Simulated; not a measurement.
**Levels of theory for the phonons of MoS2 (P-3m1)**

Aim: how much do the phonons of MoS2 (P-3m1) hang on the functional and the potentials, and what does each cost?

Main program and level: unnamed code; DFT PBEsol, scalar-relativistic, plane waves, PAW, in the first sound run; inputs show where later runs differ.

**1. Set-up**

Symmetry: P-3m1, No. 164, trigonal system. The conventional cell has a = 3.227 Å, b = 3.227 Å, c = 6.312 Å, α = 90.00°, β = 90.00°, γ = 120.00°. Mo has 6 S at 2.42 Å nearest. S has 3 Mo at 2.42 Å nearest. Farther neighbours and most contacts between anions are not listed.

**2. Bringing the structure to rest**

Harmonic phonons are second derivatives at a point where the forces vanish, and they are wanted at zero stress, so atoms and cell are relaxed first.

input.yaml reads:

```yaml
crystal:
  lattice:
    - [3.2274645616, 0.0, 0.0]
    - [-1.6137322808, 2.7950663001, 0.0]
    - [0.0, 0.0, 6.31247342]
  atoms:
    - { symbol: Mo, position: [0.0, 0.0, 0.5] }
    - { symbol: S, position: [0.33333333, 0.66666667, 0.25531932] }
    - { symbol: S, position: [0.66666667, 0.33333333, 0.74468068] }
kpoints:
  mp_grid: { grid: [15, 15, 8] }
hamiltonian:
  xc: pbesol
scf:
  occupations: { method: gaussian, width: 0.1 }
output:
  forces: true
  stress: true
  eigenvalues: true
  write_density: true
  write_potential: true
  elf: true
  volumetric_format: npy
relax:
  adjacent_minimum: "off"
  f_tol: 0.005
  max_steps: 80
  cell: { stress_tol: 0.05 }
```

Launch:

```console
$ dft run input.yaml --threads 8 --pin off --max-ram 16384MiB --backend cpu --events-out ev --progress --plain --runs-dir out
```

Numbers of over 12 decimals in the logs are rounded to 6 here.

Log:

```text
Engine: dft, aarch64-unknown-linux-gnu
Pseudopotentials: kind: paw
Pseudopotential: Mo, paw, valence charge 14, recommended cutoff 420 eV (normal), Mo.paw
Pseudopotential: S, paw, valence charge 6, recommended cutoff 420 eV (normal), S.paw
Functional definition: PBEsol
  exchange = pbesol_x
  correlation = pbesol_c
Crystal: 3 atoms, lattice volume = 56.945 Å³
Basis set: ecut = 420 eV, 1137 PW (Γ), exchange–correlation on 48×48×90 points (8 copies of the dense FFT grid, shifted against one another)
Bands: 17, of which v1, the nominal top of the filled ones, is band 13 counted from 1 (12 counted from 0)
Symmetry: 12 space group operations
Space group: P-3m1 (ITA 164), of the structure as read, at distance tolerance 3.8e-5 Å
k-points: 192 of 1800
Non-local potential: Mo, projectors of the file, l = 0: 3, l = 1: 2, l = 2: 2, l = 3: 1
Non-local potential: S, projectors of the file, l = 0: 2, l = 1: 2, l = 2: 2
PAW form: soft (Blöchl's): semilocal exchange-correlation on the pseudo side does not see the compensation charge
PAW frozen core: Mo, regenerated for the run's functional, and the local potential with it (the file was generated under x = pbe(κ = 0.804, μ = 0.219515), c = pbe(β = 0.066725))
PAW frozen core: S, regenerated for the run's functional, and the local potential with it (the file was generated under x = pbe(κ = 0.804, μ = 0.219515), c = pbe(β = 0.066725))
PAW one-centre angular grid: Mo, 590 points (default); XC on 64 Gauss nodes
PAW one-centre angular grid: S, 110 points (default); XC on 64 Gauss nodes
Initial density: superposition of atomic densities (neutral atoms: chi_scale 0, normalization atom), corrected by the library's trained network
Initial wavefunctions: pseudopotential atomic-orbital guess
Functional: x = pbesol(κ = 0.804, μ = 0.123457), c = pbesol(β = 0.046)
SCF iter   1: F=—  HF=-6669.290913 eV  |F-HF|=—  |Δ(HF+E_count)|=         —  Δρ=6.69e-3  dr2=1.58e-2  ethr=1.77e-3  ⟨swp⟩=5.4  Hψ=17238  notcnv=0
preconditioner: auto → LDOS  [metal: Δε(μ)=0.025 eV  Ē_g=7.810 eV  σ=0.100 eV  W_gap=0.14  n_scr=10 (ndim 8)  ℏωp=20.9 eV  f_vac=0.025  D(μ)=1.29/eV (n_scr^D=4)  β→1.0]
SCF iter   2: F=—  HF=-6669.288612 eV  |F-HF|=—  |Δ(HF+E_count)|=   2.30e-3  Δρ=2.89e-3  dr2=3.54e-3  ethr=6.09e-5  ⟨swp⟩=2.0  Hψ=7061  notcnv=0
SCF iter   3: F=—  HF=-6669.287196 eV  |F-HF|=—  |Δ(HF+E_count)|=   1.42e-3  Δρ=4.07e-4  dr2=8.78e-5  ethr=1.36e-5  ⟨swp⟩=2.0  Hψ=5252  notcnv=0
SCF iter   4: F=—  HF=-6669.287137 eV  |F-HF|=—  |Δ(HF+E_count)|=   5.93e-5  Δρ=9.85e-5  dr2=6.58e-6  ethr=3.38e-7  ⟨swp⟩=2.9  Hψ=5860  notcnv=0
SCF iter   5: F=—  HF=-6669.287135 eV  |F-HF|=—  |Δ(HF+E_count)|=   1.34e-6  Δρ=1.74e-5  dr2=1.90e-7  ethr=2.53e-8  ⟨swp⟩=2.1  Hψ=4800  notcnv=0
SCF iter   6: F=-6669.287135 eV  HF=-6669.287135 eV  |F-HF|=5.67e-10  |Δ(HF+E_count)|=   6.24e-8  Δρ=5.34e-6  dr2=1.65e-8  ethr=3.85e-10  ⟨swp⟩=10.0  Hψ=23400  notcnv=0
SCF 1 converged in 6 iterations: F = -6669.287135 eV  dr2 = 1.65e-8
  greatest PAW one-centre occupation: 0.999 electrons in one spin orbital (limit 2), on the Mo atom at site 0 (counted from 0), in its partial waves of l = 0
relax step   1: F+E_penalty+E_count = -6669.28713522 eV  Δ(F+E_penalty+E_count) = +0.000e0 eV  max|allowed force component| = 6.014e-3 eV/Å  Δτ_max = 0.0000 Å  P = -3.355 GPa  Ω = 56.945 Å³  (6 SCF iters, dr2 threshold 1.00e-7 eV, accepted)
Crystal: 3 atoms, lattice volume = 50.933 Å³
Basis set: ecut = 420 eV, 1017 PW (Γ), exchange–correlation on 48×48×90 points (8 copies of the dense FFT grid, shifted against one another)
Initial density: handed on by an earlier stage of this run
Initial wavefunctions: those handed on with the density
iter 1 solved again at ethr=6.34e-4 eV; its pass at ethr=3.10e-3 eV (dr2=1.65e-1 eV) is discarded
SCF iter   1: F=—  HF=-6669.351876 eV  |F-HF|=—  |Δ(HF+E_count)|=         —  Δρ=1.05e-2  dr2=1.66e-1  ethr=6.34e-4  ⟨swp⟩=1.0  Hψ=20060  notcnv=0
preconditioner: auto → Kerker (q_TF=auto, 2.439 Å⁻¹)  [metal: Δε(μ)=0.006 eV  Ē_g=8.097 eV  σ=0.100 eV  W_gap=0.04  n_scr=10 (ndim 8)  ℏωp=22.1 eV  f_vac=0.002  D(μ)=0.93/eV (n_scr^D=2)]
SCF iter   2: F=—  HF=-6669.334634 eV  |F-HF|=—  |Δ(HF+E_count)|=   1.72e-2  Δρ=5.75e-3  dr2=6.25e-2  ethr=6.34e-4  ⟨swp⟩=1.0  Hψ=3264  notcnv=0
SCF iter   3: F=—  HF=-6669.324061 eV  |F-HF|=—  |Δ(HF+E_count)|=   1.06e-2  Δρ=1.32e-3  dr2=2.85e-3  ethr=2.40e-4  ⟨swp⟩=2.5  Hψ=4326  notcnv=0
SCF iter   4: F=—  HF=-6669.323556 eV  |F-HF|=—  |Δ(HF+E_count)|=   5.05e-4  Δρ=3.49e-4  dr2=1.34e-4  ethr=1.09e-5  ⟨swp⟩=2.0  Hψ=4489  notcnv=0
SCF iter   5: F=—  HF=-6669.323591 eV  |F-HF|=—  |Δ(HF+E_count)|=   3.56e-5  Δρ=1.12e-4  dr2=9.14e-6  ethr=5.14e-7  ⟨swp⟩=2.0  Hψ=4828  notcnv=0
SCF iter   6: F=—  HF=-6669.323599 eV  |F-HF|=—  |Δ(HF+E_count)|=   7.91e-6  Δρ=2.54e-5  dr2=4.12e-7  ethr=3.52e-8  ⟨swp⟩=2.0  Hψ=4953  notcnv=0
SCF iter   7: F=-6669.323600 eV  HF=-6669.323600 eV  |F-HF|=1.52e-8  |Δ(HF+E_count)|=   4.87e-7  Δρ=6.28e-6  dr2=2.02e-8  ethr=1.15e-9  ⟨swp⟩=10.3  Hψ=25090  notcnv=0
SCF 2 converged in 7 iterations: F = -6669.323600 eV  dr2 = 2.02e-8
relax step   2: F+E_penalty+E_count = -6669.32359987 eV  Δ(F+E_penalty+E_count) = -3.646e-2 eV  max|allowed force component| = 1.076e-1 eV/Å  Δτ_max = 0.1112 Å  P = +1.796 GPa  Ω = 50.933 Å³  energy of the carried Pulay correction = +4.643e-4 eV  (7 SCF iters, dr2 threshold 3.00e-7 eV, accepted)
Crystal: 3 atoms, lattice volume = 53.379 Å³
iter 1 solved again at ethr=1.41e-4 eV; its pass at ethr=3.10e-3 eV (dr2=3.66e-2 eV) is discarded
SCF iter   1: F=—  HF=-6669.344519 eV  |F-HF|=—  |Δ(HF+E_count)|=         —  Δρ=4.61e-3  dr2=3.25e-2  ethr=1.41e-4  ⟨swp⟩=1.0  Hψ=19797  notcnv=0
preconditioner: auto → LDOS  [metal: Δε(μ)=0.010 eV  Ē_g=8.012 eV  σ=0.100 eV  W_gap=0.06  n_scr=10 (ndim 8)  ℏωp=21.6 eV  f_vac=0.014  D(μ)=1.14/eV (n_scr^D=2)  β→1.0]
SCF iter   2: F=—  HF=-6669.343695 eV  |F-HF|=—  |Δ(HF+E_count)|=   8.24e-4  Δρ=3.67e-3  dr2=2.57e-2  ethr=1.25e-4  ⟨swp⟩=2.0  Hψ=5402  notcnv=0
SCF iter   3: F=—  HF=-6669.338737 eV  |F-HF|=—  |Δ(HF+E_count)|=   4.96e-3  Δρ=3.91e-4  dr2=1.23e-4  ethr=9.87e-5  ⟨swp⟩=2.0  Hψ=4605  notcnv=0
SCF iter   4: F=—  HF=-6669.338740 eV  |F-HF|=—  |Δ(HF+E_count)|=   2.60e-6  Δρ=1.01e-4  dr2=4.81e-6  ethr=4.75e-7  ⟨swp⟩=2.0  Hψ=4992  notcnv=0
SCF iter   5: F=-6669.338740 eV  HF=-6669.338740 eV  |F-HF|=3.49e-8  |Δ(HF+E_count)|=   5.66e-8  Δρ=1.73e-5  dr2=1.72e-7  ethr=1.15e-9  ⟨swp⟩=12.0  Hψ=26857  notcnv=0
SCF 3 converged in 5 iterations: F = -6669.338740 eV  dr2 = 1.72e-7
relax step   3: F+E_penalty+E_count = -6669.33874003 eV  Δ(F+E_penalty+E_count) = -1.514e-2 eV  max|allowed force component| = 2.420e-2 eV/Å  Δτ_max = 0.0506 Å  P = -0.396 GPa  Ω = 53.379 Å³  energy of the carried Pulay correction = +2.692e-4 eV  (5 SCF iters, dr2 threshold 3.00e-7 eV, accepted)
[...]
relax step   4: F+E_penalty+E_count = -6669.33993613 eV  Δ(F+E_penalty+E_count) = -1.196e-3 eV  max|allowed force component| = 7.446e-4 eV/Å  Δτ_max = 0.0139 Å  P = -0.096 GPa  Ω = 52.811 Å³  energy of the carried Pulay correction = +3.138e-4 eV  (6 SCF iters, dr2 threshold 3.00e-7 eV, accepted)
[...]
relax step   5: F+E_penalty+E_count = -6669.33982936 eV  Δ(F+E_penalty+E_count) = +1.068e-4 eV  max|allowed force component| = 8.253e-2 eV/Å  Δτ_max = 0.0041 Å  P = +0.509 GPa  Ω = 52.501 Å³  energy of the carried Pulay correction = +3.383e-4 eV  (6 SCF iters, dr2 threshold 9.83e-8 eV, rejected (line search))
[...]
relax step   6: F+E_penalty+E_count = -6669.34011659 eV  Δ(F+E_penalty+E_count) = -1.805e-4 eV  max|allowed force component| = 9.772e-5 eV/Å  Δτ_max = 0.0044 Å  P = -0.062 GPa  Ω = 52.672 Å³  energy of the carried Pulay correction = +3.248e-4 eV  (7 SCF iters, accepted)
[...]
relax step   7: F+E_penalty+E_count = -6669.34033113 eV  Δ(F+E_penalty+E_count) = -2.145e-4 eV  max|allowed force component| = 1.886e-3 eV/Å  Δτ_max = 0.0120 Å  P = +0.028 GPa  Ω = 52.297 Å³  energy of the carried Pulay correction = +3.544e-4 eV  (6 SCF iters, dr2 threshold 4.78e-8 eV, accepted)
Initial wavefunctions: pseudopotential atomic-orbital guess (no wavefunctions were taken with the density)
iter 1 solved again at ethr=1.96e-7 eV; its pass at ethr=3.10e-3 eV (dr2=5.10e-5 eV) is discarded
SCF iter   1: F=—  HF=-6669.339974 eV  |F-HF|=—  |Δ(HF+E_count)|=         —  Δρ=8.40e-5  dr2=4.96e-7  ethr=1.96e-7  ⟨swp⟩=3.1  Hψ=26490  notcnv=0
preconditioner: auto → Kerker (q_TF=auto, 2.428 Å⁻¹)  [metal: Δε(μ)=0.014 eV  Ē_g=8.029 eV  σ=0.100 eV  W_gap=0.08  n_scr=10 (ndim 8)  ℏωp=21.8 eV  f_vac=0.008  D(μ)=1.12/eV (n_scr^D=2)]
SCF iter   2: F=—  HF=-6669.339980 eV  |F-HF|=—  |Δ(HF+E_count)|=   6.42e-6  Δρ=4.39e-5  dr2=1.36e-7  ethr=1.91e-9  ⟨swp⟩=2.6  Hψ=5472  notcnv=0
SCF iter   3: F=—  HF=-6669.339980 eV  |F-HF|=—  |Δ(HF+E_count)|=   8.79e-8  Δρ=1.86e-6  dr2=3.29e-9  ethr=5.23e-10  ⟨swp⟩=2.9  Hψ=5583  notcnv=0
SCF iter   4: F=—  HF=-6669.339980 eV  |F-HF|=—  |Δ(HF+E_count)|=  4.29e-10  Δρ=6.15e-7  dr2=9.78e-10  ethr=1.27e-11  ⟨swp⟩=2.0  Hψ=4530  notcnv=0
SCF iter   5: F=—  HF=-6669.339980 eV  |F-HF|=—  |Δ(HF+E_count)|=  1.16e-10  Δρ=2.12e-7  dr2=3.04e-11  ethr=3.76e-12  ⟨swp⟩=2.0  Hψ=4559  notcnv=0
SCF iter   6: F=-6669.339980 eV  HF=-6669.339980 eV  |F-HF|=0.00e0  |Δ(HF+E_count)|=  7.28e-12  Δρ=5.94e-8  dr2=2.96e-12  ethr=1.00e-12  ⟨swp⟩=6.0  Hψ=14330  notcnv=0
SCF 8 converged in 6 iterations: F = -6669.339980 eV  dr2 = 2.96e-12
relax step   8: F+E_penalty+E_count = -6669.33998011 eV  Δ(F+E_penalty+E_count) = +3.510e-4 eV  max|allowed force component| = 2.030e-3 eV/Å  Δτ_max = 0.0000 Å  P = +0.030 GPa  Ω = 52.297 Å³  stress off target by 3.35e-2 GPa  SCF on the basis re-selected at this cell (its energy is not comparable with the rows above)  (6 SCF iters)
basis re-selected at this cell: Δ(F+E_penalty+E_count) = +3.510e-4 eV, ΔP = +0.002 GPa vs the last step (what re-selecting the basis moved, of the pressure what is left beyond the Pulay correction that the steps carried, after the strain that the cell walked since its last selection, with what the two solves' SCF thresholds leave and, on support functions, any second-order correction that the steps lacked; it is no m [...]
SCF converged after 6 iterations
Free energy (F): -6669.339980 eV
Harris-Foulkes:  -6669.339980 eV  (|F-HF|=0.00e0)
Internal energy: -6669.334391 eV  (E = F + TS)
E sigma→0 (E₀):  -6669.337185 eV
Entropy (-TS):   -0.005590 eV (-1.863 meV/atom)
Fermi energy:    11.431889 eV
--- Per-component energies (eV) ---
  E_band       = -147.458763
  E_kinetic    = 655.903620
  E_local      = -1901.724943  (includes V_loc(G=0)·N_el)
  E_nonlocal   = 201.805368
  E_hartree    = 727.737292
  E_xc         = -375.320410
  E_vxc        = -404.123238  (∫ρ·V_xc dr)
  E_paw        = -4311.947311  (= ΣΔE_a)
  E_vpaw       = -154.794195  (= ΣTr[D̂ρ^β])
  E_aug_tail   = 0.000038  (compensation charges beyond the density's cutoff)
  E_ewald      = -1666.121242
  E_core_change = 0.333198  (= ΣΔE_core)
  E_smearing   = -0.005590  (= −TS)
  E_closure    = -0.000000  (closes the sum)
  Σ components = -6669.339980   (vs F -6669.339980, Δ=0.00e0)
--- Forces (eV/Å), atoms counted from 1 ---
  atom   1  Mo     0.00000000    -0.00000000     0.00000000
  atom   2  S     -0.00000000    -0.00000000    -0.00203048
  atom   3  S      0.00000000     0.00000000     0.00203048
  max |Σ_I F_I| component: 6.94e-18 eV/Å
--- Stress (GPa, compression-positive) ---
        0.027907       0.000000      -0.000000
       -0.000000       0.027907      -0.000000
       -0.000000      -0.000000       0.033472
  P = ⅓ Tr σ = 0.0298 GPa (0.298 kbar)
--- Band table (eV; the first three rows and the last of 192) ---
  k-point 0: bands = [... 9 lower, 9.6732, 9.8310, 10.5288, 10.5288, 11.3827, 11.3827, 14.5923, 14.5923]
  k-point 1: bands = [... 9 lower, 9.0190, 10.3793, 10.5272, 10.5272, 11.3639, 11.3639, 14.6308, 14.6308]
  k-point 2: bands = [... 9 lower, 8.2583, 10.5234, 10.5234, 10.8440, 11.3198, 11.3198, 14.7239, 14.7239]
  k-point 191: bands = [... 9 lower, 7.2558, 7.4666, 7.4666, 11.5642, 11.5642, 12.3877, 15.3092, 15.3092]
--- Relaxed structure (7 steps of the walk, 6 accepted, 1 SCFs on fresh bases) ---
  F+E_penalty+E_count = -6669.33998011 eV   max|allowed force component| = 2.030e-3 eV/Å   (the final SCF, on the basis selected at the relaxed cell)
  cell:  # Å, volume = 52.2974 Å³
    - [3.140752, 0, 0]
    - [-1.570376, 2.719971, -5.902868417402239e-18]
    - [0, -1.3331240115799337e-17, 6.121840]
  atoms:
    - { symbol: Mo, position: [0, 0, 0.5] }
    - { symbol: S, position: [0.333333, 0.666667, 0.240913] }
    - { symbol: S, position: [0.666667, 0.333333, 0.759087] }
```

Wall time 22 s (8 threads of Arm Neoverse N1, shared host); peak memory 0.53 GiB; 2.7 min of CPU time.

Step by step:

```csv
step,energy less that of the first step (eV),largest force component (eV/Å),pressure (GPa),volume (Å³)
1,0.0000,0.0060,-3.36,56.94
2,-0.0365,0.1076,1.80,50.93
3,-0.0516,0.0242,-0.40,53.38
4,-0.0528,0.0007,-0.10,52.81
5,-0.0527,0.0825,0.51,52.50
6,-0.0530,0.0001,-0.06,52.67
7,-0.0532,0.0019,0.03,52.30
8*,-0.0528,0.0020,0.03,52.30
```

Relaxation steps marked * repeat the geometry before them on a plane-wave basis chosen anew for their cell, so energy and pressure can jump there. Relaxation step 5 was tried and not accepted.

The run keeps the 12 symmetry operations that it works with, so distortions that break them were not tested.

```csv
"conventional cell, symmetrised",before,after,change
a (Å),3.227,3.141,-2.7 %
b (Å),3.227,3.141,-2.7 %
c (Å),6.312,6.122,-3.0 %
volume (Å³/atom),18.98,17.43,-8.2 %
```

The atoms that moved most (Å, as changes of fractional coordinates times the final cell):

```csv
atom,dx,dy,dz,length
S2,0.000,0.000,-0.088,0.088
S3,0.000,0.000,0.088,0.088
```

Final coordinates:

```xyz
3
Lattice="3.1408 0.0000 0.0000 -1.5704 2.7200 0.0000 0.0000 0.0000 6.1218" Properties=species:S:1:pos:R:3 pbc="T T T"
Mo    0.0000    0.0000    3.0609
S     0.0000    1.8133    1.4748
S     1.5704    0.9067    4.6470
```

Numbers from this step:

```
pressure          : 0.02976 GPa
volume per atom   : 17.43 Å³
gap on the k-mesh : 0 eV
```

Electrostatic potential energy in the ac plane at fractional y = 0.333, with atoms of S within 0.2 Å of it. With pseudopotentials it is smooth inside the atoms' cores, unlike the true potential.

Ten even steps from '_' (-27 eV) to '@' (16 eV), each cell a mean:
```
@@@@@@@@@@@@@@@@@@@@@@@@@@@@@@@@
@@@@@@@@@@@@@@@@%%%%####%%%%@@@@
@@@@@@@@@@@@@@%%**++----==**##%%
%%@@@@@@@@@@%%++::________..==##
%%@@@@@@@@%%##--____....____::**
%%@@@@@@@@%%**::____::::..__..++
%%%%@@@@@@%%##--______..____::**
%%%%%%%%%%%%##**--..______::++##
%%%%####%%%%%%##**++======**##%%
##********####%%%%########%%%%%%
**++====++**##%%%%%%%%%%%%%%%%##
**==----==++##%%%%%%@@@@@@%%%%##
**++======**##%%%%@@@@@@@@%%%%##
##**++++**####%%%%@@@@@@@@@@%%%%
%%##########%%%%@@@@@@@@@@@@@@%%
%%########%%%%@@@@@@@@@@@@@@@@%%
%%########%%%%@@@@@@@@@@@@@@@@%%
%%##******##%%@@@@@@@@@@@@@@@@%%
%%##****####%%@@@@@@@@@@@@@@@@%%
%%%%####%%%%%%@@@@@@@@@@@@@@@@@@
@@@@%%%%%%@@@@@@@@@@@@@@@@@@@@@@
@@@@@@@@@@@@@@@@@@@@@@@@@@@@@@@@
@@@@@@@@@@@@@@@@@@@@@@@@@@@@@@@@
@@@@@@@@@@@@@@@@@@@@@@@@@@@@@@@@
```
Columns run along a (3.1 Å; values clipped at the 3rd and 97th percentile), rows up along c (6.1 Å). Atoms in or near the plane, at fractional coordinates: S at (0.67, 0.76).

Valence density in the ac plane at fractional y = 0.333, with atoms of S within 0.2 Å of it. It is the smooth field of the valence electrons, not physical close to the nuclei.

Ten even steps from '_' (0.0 e/Å³) to '@' (1.1 e/Å³), each cell a mean:
```
________________............____
______________..::--====--::....
..__________..--++##%%%%##++--::
::..______..--++%%@@@@@@@@@@**==
--..____..::==##@@%%++==##@@%%++
--::......--++%%@@**::..++@@@@**
--::....::--++%%@@%%++++##@@%%**
--::::..::--==**%%@@@@@@@@@@##++
--::::::::----==**########**++==
----====----------==========----
==++**##++==--::::::::::::::::--
==**%%%%**==--::............::--
==**####**==--::..............::
--==++++==--::......______....::
--========--::....________....::
--==++++==--::....________....::
--==++++++==--....________....::
--==++**++==::....__________..::
--==++++==--::..____________..::
::--------::....______________..
....::::::....__________________
____....________________________
________________________________
________________________________
```
Columns run along a (3.1 Å), rows up along c (6.1 Å). Atoms in or near the plane, at fractional coordinates: S at (0.67, 0.76).

ELF in the ac plane at fractional y = 0.333, with atoms of S within 0.2 Å of it. It is the smooth field of the valence electrons, not physical close to the nuclei.

Ten even steps from '_' (0.01) to '@' (0.93), each cell a mean:
```
..__________..==**##%%%%%%**==::
--..______::++##@@@@@@@@@@@@%%**
++::____..==##@@@@@@@@@@@@@@@@%%
**--..__::++%%@@@@%%%%%%%%@@@@%%
##==....--**%%%%%%++::::==##%%%%
##==::::--**%%%%##::____..**%%%%
##==::::--**%%%%##==....--##%%%%
++--::::--++##%%%%##****##%%%%##
--::....::--++**##%%##########++
::::::::::::::==++**********==--
::::------::..::--========--::::
::--------::....::::----::::::..
::::----::::....::::::::::::....
::::::::::::::::::..........::::
--------------::::..........::--
++********++==--::..____....--==
####%%%%####**==::..______..--++
##%%%%%%%%##**==::..______..--**
##%%%%%%%%##**==::________..--++
##%%%%%%%%##++--..________..::++
**##%%%%##**==::..__________..==
--++****++==::..______________..
..::----::..____________________
________________..::----::..____
```
Columns run along a (3.1 Å), rows up along c (6.1 Å). Atoms in or near the plane, at fractional coordinates: S at (0.67, 0.76).

In this step the volume went from 18.98 to 17.43 Å³/atom.

(Part 1 of 2 ends here.)

[Logs are printed without paths, hosts, clocks, repeated set-up lines and the standing remarks that a program may print on its own settings, such as how far it seeks lower states.]

[Hosts, paths, dates, database ids (printed as entryN), source tags and the programs' standing remarks are cut or masked in the printed files.]
